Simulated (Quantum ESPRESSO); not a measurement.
# Reciprocal-lattice vectors, real-space grid and wave-function memory for a plane-wave calculation of 2H-MoTe₂

## Problem

The hexagonal 2H phase of MoTe₂ is a layered semiconductor. Its cell is short in the plane of the layers and long across them, where it spans two layers and the gaps between them. Plane waves fill the gaps as densely as the layers, so the size of a calculation follows from the cell and the cutoffs, not from where the atoms sit. Anyone planning a larger run, for a defect or a stack of layers, needs to know that size before asking for computer time.

The cell below holds six atoms. It is compressed below its equilibrium volume, so its lengths are not those of the crystal at ambient pressure; the counting is the same for any cell. The potentials are ultrasoft, and the density has its own cutoff.

| quantity | symbol | value | unit | origin |
| --- | --- | --- | --- | --- |
| volume of the cell | $V$ | 137.8 | Å³ | from the cell |
| length of cell vector 1 | $∣a_1∣$ | 3.422 | Å | from the cell |
| length of cell vector 2 | $∣a_2∣$ | 3.422 | Å | from the cell |
| length of cell vector 3 | $∣a_3∣$ | 13.59 | Å | from the cell |
| cutoff of the wave functions | $E_c$ | 544.2 | eV | setting of the run |
| cutoff of the density | $E_\rho$ | 3810 | eV | setting of the run |
| potentials | $\text{set}$ | GBRV 1.5 PBE | – | setting of the run |
| states at each k-point | $N_b$ | 36 | – | computed [1] |
| irreducible k-points | $N_k$ | 20 | – | computed [1] |
| spin channels | $N_s$ | 1 | – | setting of the run |
| hardware | $\text{host}$ | Intel(R) Xeon(R) Processor @ 2.70GHz, 4 processes in 4 pools of k-points | – | computed [1] |

[1] Computed: Quantum ESPRESSO 7.5, DFT, PBE+U, plane waves with GBRV 1.5 PBE potentials, no spin-orbit coupling.

Constants: $\hbar^2/2m_0$ = 3.81 eV Å².

(a) How many reciprocal-lattice vectors describe the density, and how many plane waves describe a wave function at one k-point?

(b) How many grid points are needed along each cell vector, and how far apart are they?

(c) What share of the grid's Fourier components does the density sphere fill, and why is it not larger?

(d) How much memory do the wave functions take at all k-points, and do they set the peak memory of the run?

## Solution

### Counting waves in a sphere

The density has the period of the crystal, so it is a sum of waves $e^{i\mathbf G\cdot\mathbf r}$ over reciprocal-lattice vectors. The cutoff keeps those with

$$\frac{\hbar^2G^2}{2m_0}\le E_\rho ,$$

which fill a sphere of radius $G_\rho$. Each vector owns a volume $(2\pi)^3/V$ of reciprocal space. The one approximation is to replace the count of lattice points by the ratio of volumes:

$$N_G=\frac{4\pi G_\rho^3/3}{(2\pi)^3/V}=\frac{VG_\rho^3}{6\pi^2}.$$

A wave function times its conjugate contains differences of two wave vectors, up to twice the radius of the wave-function sphere. The density therefore needs at least $E_\rho=4E_c$. Ultrasoft potentials add augmentation charges that vary more sharply near the nuclei and call for a larger ratio. Here it is

$$\frac{E_\rho}{E_c}=\frac{3810\ \text{eV}}{544.2\ \text{eV}}=7.00 .$$

The radius and the count are

$$G_\rho=\sqrt{\frac{3810\ \text{eV}}{3.81\ \text{eV Å}^2}}=31.623\ \text{Å}^{-1},$$

$$N_G=\frac{137.8\ \text{Å}^3\times(31.623\ \text{Å}^{-1})^3}{6\pi^2}=\frac{4.358\times10^{6}}{6\pi^2}=73590 .$$

For a wave function the condition applies to $|\mathbf k+\mathbf G|$. This shifts the sphere without changing its volume, so the estimate is the same at every k-point. The number of waves goes as the cutoff to the power 3/2:

$$N_{pw}=\frac{N_G}{(E_\rho/E_c)^{3/2}}=\frac{73590}{7.00^{1.5}}=3970 .$$

### From the sphere to the grid

Since $\mathbf G\cdot\mathbf a_i=2\pi m_i$ with integer $m_i$, no index in the sphere exceeds $G_\rho|a_i|/2\pi$:

$$m_1=m_2=\frac{31.623\times3.422}{2\pi}=17.22,\qquad m_3=\frac{31.623\times13.59}{2\pi}=68.40 .$$

The indices run from minus to plus the integer part of $m_i$, which takes twice that integer part plus one points. The fast Fourier transform works best when the number of points has only small prime factors, so it is raised to the next number with no prime factor above 5.

- In the plane, $2\times17+1=35=5\times7$ is raised to $n_1=n_2=36=2^2\times3^2$.
- Across the layers, $2\times68+1$ is raised to $n_3=144=2^4\times3^2$.

The spacing $|a_i|/n_i$ is about 0.095 Å in the plane and 0.094 Å across the layers. As a check, the shortest wave in the density has length $2\pi/G_\rho$ and two points to a wave are enough, so a spacing no larger than $\pi/G_\rho$, about 0.1 Å, is safe.

### The unused corners

The sphere fills the share

$$f=\frac{73590}{36\times36\times144}=0.394 .$$

Without the rounding to whole and convenient numbers, the grid would have $\prod_i G_\rho|a_i|/\pi$ points, and the share would be

$$\frac{\pi}{6}\,\frac{V}{|a_1||a_2||a_3|}.$$

The first factor is that of a sphere in a cube. The second is $\sin120^\circ$ for a hexagonal cell, which brings the share down to about 0.45. Rounding the grid upward accounts for the rest.

### Memory of the wave functions

Each coefficient is a complex number in double precision, 16 bytes. One k-point takes

$$16N_{pw}N_b=16\times3970\times36=2.287\times10^{6}\ \text{bytes}.$$

With 20 k-points, one spin channel and $2^{20}$ bytes to the MiB,

$$M_\psi=\frac{16\times3970\times36\times20\times1}{2^{20}}=43.6\ \text{MiB}.$$

| step | symbol | value | unit |
| --- | --- | --- | --- |
| ratio of the cutoffs | $E_\rho/E_c$ | 7.00 | – |
| radius of the density sphere | $G_\rho$ | 31.623 | 1/Å |
| vectors in the density sphere | $N_G$ | 73590 | – |
| plane waves per k-point | $N_{pw}$ | 3970 | – |
| largest index along vector 1, before rounding down | $m_1$ | 17.22 | – |
| grid points along vector 1 | $n_1$ | 36 | – |
| largest index along vector 2, before rounding down | $m_2$ | 17.22 | – |
| grid points along vector 2 | $n_2$ | 36 | – |
| largest index along vector 3, before rounding down | $m_3$ | 68.40 | – |
| grid points along vector 3 | $n_3$ | 144 | – |
| share of the grid that the density sphere fills | $f$ | 0.394 | – |
| wave functions at all k-points and spins | $M_\psi$ | 43.6 | MiB |

### Against the program's own count

| quantity | by hand | reference | unit | hand value less reference |
| --- | --- | --- | --- | --- |
| vectors of the density, against the program's count | 73590 | 73541 (a) | – | +49 (+0.1 %) |
| grid along vector 1, against the grid used | 36 | 36 (a) | – | 0 |
| grid along vector 2, against the grid used | 36 | 36 (a) | – | 0 |
| grid along vector 3, against the grid used | 144 | 144 (a) | – | 0 |
| wave functions, beside the peak memory of the run | 43.6 | 710 (a) | MiB | −666 (factor 0.061) |

(a) Full calculation, as in [1].

The reference is a run of Quantum ESPRESSO with the same cell and cutoffs, so the comparison tests the counting and not the physics of MoTe₂. The number of vectors agrees. Vectors enter the sphere in symmetry-related sets of up to 24 in this crystal, and the difference amounts to about two such sets.

The grids are identical, which also bears on the rounding rule: had factors of 7 been accepted, 35 points would have sufficed in the plane.

The last row sets a part beside a whole. Even if all are held in memory at once, the wave functions amount to about 6 % of the peak, so they do not set it. Nor does any single array on the grid: at 16 bytes a point, one takes about 3 MiB, and some two hundred would be needed to make up the difference. The run used four processes, each with its own group of k-points. Such groups divide the wave functions among them, but each keeps its own copy of the density, the potentials and the augmentation tables, besides the program and its libraries. That this repeated overhead makes up most of the peak is a conjecture, plausible for so small a cell.

## Use in planning a larger run

The estimate is most useful for scaling up. Both $N_{pw}$ and $N_b$ grow in proportion to the volume of a supercell, so the storage for one k-point grows as its square. A defect cell of 4 × 4 × 1 units needs about 256 times the storage found here for one k-point, roughly 0.6 GB. At that size the wave functions and the work arrays shaped like them can be expected to take a large part of the memory.

Two choices matter for this material. Molybdenum and tellurium are heavy enough for spin-orbit coupling to alter the valence bands. Including it gives each state two components and doubles the number of states, which makes four times the storage for the same k-points. For a single layer in vacuum, $N_{pw}$ grows with the empty space although no electrons are added.

Raising $E_c$ by 10 % adds about 15 % to the wave functions and slows every matrix operation on them. Raising $E_\rho$ alone leaves $N_{pw}$ unchanged and costs only work on the grid.

A memory request can bear an error of 10 or 20 % in $M_\psi$, since a sensible margin is wider than that. It cannot bear taking $M_\psi$ for the peak, which for the present cell would fall short by a factor of about 16. The grid has no such tolerance on the low side: with fewer points across the layers than there are indices in the sphere, different waves of the density become indistinguishable.

Run time: 49 s on 4 MPI ranks of Intel Xeon at 2.70GHz, shared host (Quantum ESPRESSO's pw.x, SCF, PBE+U, Te2Mo, 6 atoms, k-mesh 8×8×2, cutoff 544.2 eV).

[Starting structures of one or more of these runs were taken from the Crystallography Open Database.]
